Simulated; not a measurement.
# From HSE06 to G0W0: BiOBr (P4/nmm), part 2 of 2

Aim: the quasiparticle gap of BiOBr (P4/nmm), starting from HSE06.

HSE06, then G0W0 on it, plane waves, PAW. Known limits of the many-body steps: finite bands, screening cutoff and k mesh; no spin-orbit coupling in G0W0.

So far. Step 2 (HSE06 levels on the mesh and at listed points): Over mesh and listed points the gap is 3.035 eV, from k = (0.000, 0.400, 0.500) to k = (0.000, 0.000, 0.500). The least direct gap found is 3.278 eV, at k = (0.000, 0.000, 0.500). On the 4×4×2 mesh alone the same run gives 3.191 eV, so that mesh misses an edge of HSE06: 3.191 − 3.035 = +0.156 eV. The program's warnings for this run: stress exchange threshold loose; stress scf threshold loose.

The database entry behind the starting cell differs from later determinations by our own check (0.1 to 0.3 % short, probably kX units), so it need not match the best structure at ambient conditions.

In doubt: masses and optical values from hybrid runs of this build are listed as unsure (step 3), which bears on the screening that GW takes from such a start.

### Step 3. One-shot GW

G0W0 replaces the xc potential by a self-energy built once from the orbitals of the start. Levels are corrected in the window of bands that the input names, at points of the mesh.

This step: G0W0 on HSE06, plane waves, PAW.

Input file input.yaml:

```yaml
crystal:
  lattice:
    - [3.916, 0.0, 0.0]
    - [0.0, 3.916, 0.0]
    - [0.0, 0.0, 8.077]
  atoms:
    - { symbol: Bi, position: [0.0, 0.5, 0.154] }
    - { symbol: Bi, position: [0.5, 0.0, 0.846] }
    - { symbol: Br, position: [0.0, 0.5, 0.653] }
    - { symbol: Br, position: [0.5, 0.0, 0.347] }
    - { symbol: O, position: [0.0, 0.0, 0.0] }
    - { symbol: O, position: [0.5, 0.5, 0.0] }
kpoints:
  mp_grid: { grid: [4, 4, 2] }
hamiltonian:
  xc: hse06
scf:
  occupations: { method: fixed }
gw:
  n_empty_bands: 795
  ecut_chi: 200.0
  qp_bands: [v2, c2]
  qp_kpoints: band_edges
  screening: { model: contour_deformation }
```

Started as:

```console
dft run input.yaml --threads 3 --pin off --max-ram 64512MiB --backend cuda --events-out ev --progress --plain --runs-dir out --devices 1 --max-vram 24GiB  # rebuilt from the run's record
```

Numbers of over 12 decimals in the logs are rounded to 6 here.

The program printed:

```text
GPUs: using 1 of 1 available (devices: 1).
[...]
GPU FFT provider: cuFFT
GPU libraries: cuBLAS 13.8.1, cuFFT 12.4.0, cuSOLVER 12.3.2
Crystal: 6 atoms, lattice volume = 123.861 Å³
Basis set: ecut = 420 eV, 2419 PW (Γ)
Bands: 34, of which v1, the nominal top of the filled ones, is band 28 counted from 1 (27 counted from 0)
Symmetry: 16 space group operations
[...]
k-points: 12 of 32
[...]
GPU buffer pool allocated for 39366 grid points (all kernels)
[...]
SCF iter   1: F=—  HF=-31495.987526 eV  |F-HF|=—  |Δ(HF+E_count)|=         —  Δρ=2.02e-3  dr2=9.27e-3  ethr=1.77e-3  ⟨swp⟩=6.0  Hψ=1762  notcnv=0
[...]
SCF iter   4: F=-31495.990225 eV  HF=-31495.990149 eV  |F-HF|=7.61e-5  |Δ(HF+E_count)|=   8.85e-5  Δρ=3.00e-4  dr2=5.04e-5  ethr=7.95e-8  ⟨swp⟩=3.1  Hψ=2132  notcnv=0
SCF 1 stopped early in 4 iterations: F = -31495.990225 eV  dr2 = 5.04e-5
[...]
GPU FFT provider: cuFFT
GPU libraries: cuBLAS 13.8.1, cuFFT 12.4.0, cuSOLVER 12.3.2
[...]
GPU buffer pool allocated for 39366 grid points (all kernels)
[...]
Frozen-core exchange: fock
SCF iter   1: F=—  HF=-31506.449118 eV  |F-HF|=—  |Δ(HF+E_count)|=         —  Δρ=7.32e-3  dr2=7.33e-2  ethr=9.00e-7  ⟨swp⟩=7.5  Hψ=2393  notcnv=0
[...]
SCF iter   7: F=-31506.443708 eV  HF=-31506.443708 eV  |F-HF|=3.83e-7  |Δ(HF+E_count)|=   5.11e-5  Δρ=5.33e-5  dr2=6.15e-6  ethr=1.52e-7  ⟨swp⟩=4.0  Hψ=1106  notcnv=0
SCF 2 stopped early in 7 iterations: F = -31506.443708 eV  dr2 = 6.15e-6
hybrid outer 1: dexx = +2.161e-2 eV, tail = 7.44e-5 eV
GPU FFT provider: cuFFT
GPU libraries: cuBLAS 13.8.1, cuFFT 12.4.0, cuSOLVER 12.3.2
GPU buffer pool allocated for 39366 grid points (all kernels)
[...]
Frozen-core exchange: fock
SCF iter   1: F=—  HF=-31506.443570 eV  |F-HF|=—  |Δ(HF+E_count)|=         —  Δρ=1.02e-4  dr2=2.02e-5  ethr=6.64e-7  ⟨swp⟩=2.0  Hψ=900  notcnv=0
[...]
SCF iter   4: F=-31506.443570 eV  HF=-31506.443570 eV  |F-HF|=4.39e-9  |Δ(HF+E_count)|=   8.99e-9  Δρ=2.19e-6  dr2=1.24e-8  ethr=1.54e-10  ⟨swp⟩=3.0  Hψ=957  notcnv=0
SCF 3 converged in 4 iterations: F = -31506.443570 eV  dr2 = 1.24e-8
[...]
NSCF: frozen V_eff on 12 k-points
Exchange-term sweep: 0 of 12 (spin, k) points
Exchange-term sweep: 1 of 12 (spin, k) points
Exchange-term sweep: 2 of 12 (spin, k) points
Exchange-term sweep: 3 of 12 (spin, k) points
Exchange-term sweep: 4 of 12 (spin, k) points
Exchange-term sweep: 5 of 12 (spin, k) points
Exchange-term sweep: 6 of 12 (spin, k) points
Exchange-term sweep: 7 of 12 (spin, k) points
Exchange-term sweep: 8 of 12 (spin, k) points
Exchange-term sweep: 9 of 12 (spin, k) points
Exchange-term sweep: 10 of 12 (spin, k) points
Exchange-term sweep: 11 of 12 (spin, k) points
Exchange-term sweep: 12 of 12 (spin, k) points
G₀W₀ screening: q 1/12
[... further progress lines ...]
[...]
Free energy (F): -31506.443570 eV
Frozen-core exchange: fock
[...]
Internal energy: -31506.443570 eV  (E = F + TS)
E sigma→0 (E₀):  -31506.443570 eV
Fermi energy:    6.821188 eV
[...]
--- Band table (eV; the first three rows and the last of 12) ---
  k-point 0: bands = [... 24 lower, 5.7195, 6.0300, 6.0300, 6.2279, 10.2529, 11.1762]
  k-point 1: bands = [... 24 lower, 5.7619, 6.3399, 6.3399, 6.7341, 10.0128, 10.4434]
  k-point 2: bands = [... 24 lower, 6.1908, 6.3717, 6.4501, 6.7628, 11.8940, 12.1822]
  k-point 11: bands = [... 24 lower, 5.5089, 5.5089, 5.6300, 5.6300, 11.9430, 11.9430]
  guard bands above this table: 4 of the run's 34 bands. The solve was not asked for them (output.publish_guard_bands: true or output.eigenvalues: true publishes all)
--- G₀W₀: contour deformation, 6 samples at zero and on the imaginary axis and 1 off it, 32 q-points, 795 empty bands' worth ---
  eigenvalues of the whole cell's RPA ε∞ on this k-mesh (on a slab, of 1 + 4πα/V) = 4.2886, 5.5469, 5.5469; static W/v taken at q = 0 is 0.194763
  bands read: the sum over 823 bands ends inside a degenerate multiplet in 6 slots, whose members it reads at an even weight; the widest, k=4: bands 823 to 824 (counted from 1) at 1/2 each
  gw.qp_kpoints: band_edges: 10 of 12 stored k-points solved, in 1 pass; an edge of the gap read off the rows below is read off those points alone
    valence top: of the k-points left out ik 8 came nearest to being solved in a further pass, in band 28 (counted from 1, as in the quasiparticle table): it holds the edge there only if its correction is more favourable than any solved in that band by at least 0.971 eV; those differ by 0.168 eV
    conduction bottom: of the k-points left out ik 8 came nearest to being solved in a further pass, in band 30 (counted from 1, as in the quasiparticle table): it holds the edge there only if its correction is more favourable than any solved in that band by at least 1.902 eV; those differ by 0.127 eV
    ik  band        ε_KS         Σx   Σc(E_QP)       V_xc       Z   E_QP_lin       E_QP  E_QP is
     0    27      6.0300   -19.5081     2.2252   -16.7512  0.7823     5.4944     5.4982  root
     0    28      6.2279   -19.0592     1.7880   -16.6619  0.7908     5.6138     5.6185  root
     0    29     10.2529   -10.0172    -3.7352   -13.8563  0.8293    10.3569    10.3568  root
     0    30     11.1762   -10.1217    -3.7400   -13.9316  0.8243    11.2461    11.2460  root
     1    27      6.3399   -19.9771     2.2236   -17.2144  0.7837     5.7970     5.8008  root
     1    28      6.7341   -19.9203     1.8428   -17.4588  0.7917     6.1108     6.1154  root
     1    29     10.0128    -9.3088    -3.5907   -12.9744  0.8314    10.0877    10.0876  root
     1    30     10.4434    -9.0895    -3.8275   -12.9697  0.8338    10.4962    10.4962  root
     2    27      6.4501   -20.8453     2.4447   -17.9548  0.7803     6.0018     6.0043  root
     2    28      6.7628   -20.4920     1.8952   -18.0686  0.7901     6.2315     6.2347  root
     2    29     11.8940   -10.8703    -3.7918   -14.8473  0.8144    12.0795    12.0791  root
     2    30     12.1822   -10.1772    -3.9909   -14.2789  0.8172    12.2930    12.2929  root
     3    27      6.3958   -19.9257     2.2028   -17.1693  0.7843     5.8383     5.8423  root
     3    28      6.7198   -20.9360     1.8311   -18.6459  0.7902     6.2585     6.2608  root
     3    29     11.6225   -10.7832    -3.7060   -14.6483  0.8158    11.7818    11.7815  root
     3    30     11.9604   -10.4213    -3.8707   -14.4244  0.8177    12.0929    12.0928  root
     4    27      6.7962   -21.1603     1.8905   -18.8184  0.7896     6.3427     6.3449  root
     4    28      6.7962   -21.1603     1.8905   -18.8184  0.7896     6.3427     6.3449  root
     4    29     12.3032   -10.7810    -3.7590   -14.7198  0.8148    12.4833    12.4830  root
     4    30     12.3032   -10.7810    -3.7590   -14.7198  0.8148    12.4833    12.4830  root
     5    27      6.8212   -21.0818     1.9395   -18.6920  0.7890     6.3687     6.3708  root
     5    28      6.8212   -21.0818     1.9395   -18.6920  0.7890     6.3687     6.3708  root
     5    29     12.1155   -10.4027    -3.7397   -14.3015  0.8184    12.2748    12.2745  root
     5    30     12.1155   -10.4027    -3.7397   -14.3015  0.8184    12.2748    12.2745  root
     6    27      6.4736   -20.5293     2.0351   -17.9869  0.7869     5.9634     5.9664  root
     6    28      6.5414   -20.1945     1.9096   -17.7605  0.7896     6.0138     6.0170  root
     6    29     11.3768   -10.6644    -3.7853   -14.5798  0.8238    11.5071    11.5069  root
     6    30     12.5194   -10.2621    -4.0309   -14.4414  0.8136    12.6681    12.6678  root
     7    27      6.5558   -20.3324     1.9149   -17.8789  0.7896     6.0138     6.0172  root
     7    28      6.6121   -20.6531     2.0059   -18.1505  0.7875     6.1124     6.1153  root
     7    29     10.9997   -10.1505    -3.6799   -13.9414  0.8267    11.1108    11.1107  root
     7    30     12.3776   -10.0177    -4.0279   -14.1785  0.8163    12.5107    12.5104  root
     9    27      6.3329   -20.0422     2.1688   -17.3535  0.7850     5.8097     5.8131  root
     9    28      6.3329   -20.0422     2.1688   -17.3535  0.7850     5.8097     5.8131  root
     9    29     11.5423   -10.8846    -3.6352   -14.6821  0.8195    11.7048    11.7045  root
     9    30     11.5423   -10.8846    -3.6352   -14.6821  0.8195    11.7048    11.7045  root
    10    27      5.9912   -19.9366     2.3582   -17.0327  0.7800     5.4414     5.4456  root
    10    28      5.9912   -19.9366     2.3582   -17.0327  0.7800     5.4414     5.4456  root
    10    29     11.2365    -9.9808    -3.6726   -13.7701  0.8263    11.3533    11.3532  root
    10    30     11.2365    -9.9808    -3.6726   -13.7701  0.8263    11.3533    11.3532  root
```

Elapsed: 81 s, on 1 × NVIDIA H100 80GB HBM3 (shared by 3 runs) with 3 threads of AMD EPYC 7R13 (Zen 3), shared host; peak memory 2.9 GiB; 1.7 min of CPU time.

Numbers from this step:

```yaml
bands_summed: 823
rpa_eps_infinity_on_this_mesh_eigenvalues: 4.289, 5.547, 5.547
plane_waves_in_the_screening_matrix: 815
q_points_in_the_mesh: 32
g0w0_gap_over_the_corrected_points: 3.717 eV
k_of_the_valence_top: 0, -0.5, -0.5
k_of_the_conduction_bottom: 0, 0, -0.5
starting_gap_on_the_mesh: 3.192 eV
z_at_the_valence_top: 0.7890
z_at_the_conduction_bottom: 0.8314
least_direct_g0w0_gap_over_the_corrected_points: 3.972 eV
```

Over 10 of 12 irreducible mesh points the G0W0 gap is 3.717 eV, from k = (0.000, -0.500, -0.500) to k = (0.000, 0.000, -0.500). The HSE06 gap of this run on the mesh is 3.192 eV. The two states that bound the G0W0 gap lie that far apart at the start, so the correction of the gap is 3.717 − 3.192 = +0.525 eV.

Labels follow the order of the start: v1 is the top filled band, c1 the lowest empty one; levels that stay degenerate share a row, the window can cut a multiplet, doubted levels are not marked in this list, bands outside the window were not corrected, and the list may be a part of the corrected levels. Levels before and after the correction, in eV, zero at the valence-band top of each column:

```tsv
	conduction bottom	valence top
HSE06	3.19	0.00
G0W0	3.72	0.00
```

```tsv
	level	occupation	energy (eV)
HSE06	(0 0 -0.5) v2	2	-0.481
HSE06	(0 0 -0.5) v1	2	-0.087
HSE06	(0 0 -0.5) c1	0	3.192
HSE06	(0 0 -0.5) c2	0	3.622
HSE06	(0 -0.5 -0.5) v2-v1	2	0.000
HSE06	(0 -0.5 -0.5) c1-c2	0	5.294
G0W0	(0 0 -0.5) v2	2	-0.570
G0W0	(0 0 -0.5) v1	2	-0.255
G0W0	(0 0 -0.5) c1	0	3.717
G0W0	(0 0 -0.5) c2	0	4.125
G0W0	(0 -0.5 -0.5) v2-v1	2	0.000
G0W0	(0 -0.5 -0.5) c1-c2	0	5.904
```

The parts of the quasiparticle energy for the two states that bound the G0W0 gap, in eV on the run's own scale (QP = start + Σx + Σc − Vxc, with Σc at the quasiparticle energy):

```tsv
edge	k	band	start	Σx	Σc	Vxc	Z	QP
valence top	(0.000, -0.500, -0.500)	27	6.821	−21.082	1.940	−18.692	0.789	6.371
conduction bottom	(0.000, 0.000, -0.500)	29	10.013	−9.309	−3.591	−12.974	0.831	10.088
```

For a hybrid start, Vxc holds its share of exact exchange.

### Step 4. The runs together

Each gap is the least one over the points named; times are wall times on shared hosts, not benchmarks. A G0W0 time includes the run's own self-consistent start. Runs with listed points see these and the mesh alone, so an edge that moves elsewhere is missed. Symmetry makes (0.000, 0.000, 0.500) and (0.000, 0.000, -0.500) one point.

```tsv
level	mesh	files, cutoff	bands summed, screening	points	gap (eV)	valence top	conduction bottom	least direct gap (eV)	time
HSE06	4×4×2	soft_2 PAW, 420 eV	-	mesh and listed points	3.035	(0.000, 0.400, 0.500)	(0.000, 0.000, 0.500)	3.278	19 s
G0W0@HSE06	4×4×2	soft_2 PAW, 420 eV	823, 200 eV	10 of 12 irreducible mesh points	3.717	(0.000, -0.500, -0.500)	(0.000, 0.000, -0.500)	3.972	81 s
```

### Step 5. What came out

| Item | Value |
| --- | --- |
| HSE06 gap over mesh and listed points | 3.035 eV, from k = (0.000, 0.400, 0.500) to k = (0.000, 0.000, 0.500) |
| G0W0@HSE06 gap over 10 of 12 irreducible mesh points | 3.717 eV, from k = (0.000, -0.500, -0.500) to k = (0.000, 0.000, -0.500) |
| GW settings | 4×4×2 mesh, 795 empty bands, screening to 200 eV |
| known limits | finite bands, screening cutoff and k mesh; no spin-orbit coupling in G0W0 |

**Reading.** Over 10 of 12 irreducible mesh points the G0W0 gap is 3.717 eV, from k = (0.000, -0.500, -0.500) to k = (0.000, 0.000, -0.500). The HSE06 gap of this run on the mesh is 3.192 eV. The two states that bound the G0W0 gap lie that far apart at the start, so the correction of the gap is 3.717 − 3.192 = +0.525 eV. The valence state moves by 6.371 − 6.821 = −0.450 eV and the conduction state by 10.088 − 10.013 = +0.075 eV, on the run's own scale; how far single levels stand from their limit in bands is not shown. Over mesh and listed points, HSE06 puts the valence top at k = (0.000, 0.400, 0.500), where no G0W0 correction was computed. The G0W0 gap over the whole zone is therefore not known from this run; at its settings it can only be equal to or under the 3.717 eV found, and no correction is carried over from another point. For the start itself the gap is 3.035 eV over mesh and listed points and 3.192 eV on the mesh of the G0W0 run. No second run with other bands and screening cutoff is shown, so the distance to the basis limit is not known. On another start, G0W0@PBE runs of this series (4×4×2 mesh, soft_2 PAW; not shown as steps) give 3.083 eV with 309 bands and 100 eV and 3.260 eV with 823 bands and 200 eV. G0W0 on other starts in this series, not shown as steps and not all at these settings: 3.260 eV on PBE (4×4×2, soft_2 PAW, 823 bands, 200 eV) and 3.460 eV on r2SCAN (4×4×2, soft_2 PAW, 823 bands, 200 eV). Two runs of this series at another level, not shown as steps, test spin-orbit coupling. PBE+SOC against PBE: 1.850 − 2.167 = −0.317 eV, with the same mesh, set of files (read in its fully relativistic form for the spin-orbit run) and cutoff, and both edges at the same k points. The spin-orbit run sees mesh and listed points alone, so its gap is an upper bound: the coupling can move an edge off these points, and the change over the zone, its sign included where it is small, is not known. What spin-orbit coupling does to the G0W0 levels was not computed, so no sum with the G0W0 gap is formed. The G0W0 runs are scalar-relativistic. No pair of G0W0 runs that differ in the mesh alone is shown (4×4×2 is a supercell whose nearest images lie 16 Å apart), so the error from the mesh is not known here. G0W0 is shown with one set of atomic data (soft_2 PAW), so the error from the files is not known here.

[Paths, hosts, dates, memory and timing lines, banners, echoed tables and standing remarks are left out of the program output.]

[Logs are printed without paths, hosts, clocks, repeated set-up lines and the standing remarks that a program may print on its own settings, such as how far it seeks lower states.]

[Runs of the session that timed out or met a known fault of the program may be left out.]

[Cells called generated may have been cut or substituted from an entry of the Crystallography Open Database or the Materials Project.]

[Hosts, paths, dates, database ids (printed as entryN), source tags and the programs' standing remarks are cut or masked in the printed files.]

[Where an RPA ε∞ is given, it is that of the G0W0 mesh and is not shown converged in it. Names of k-points follow the symmetry that the program found, which can be lower than the space group named. Band edges on a path are those of the sampled points; other points can move an edge, and change direct to indirect where valleys lie close.]

[Hybrid gaps are those of their k-mesh and are not shown converged in it.]
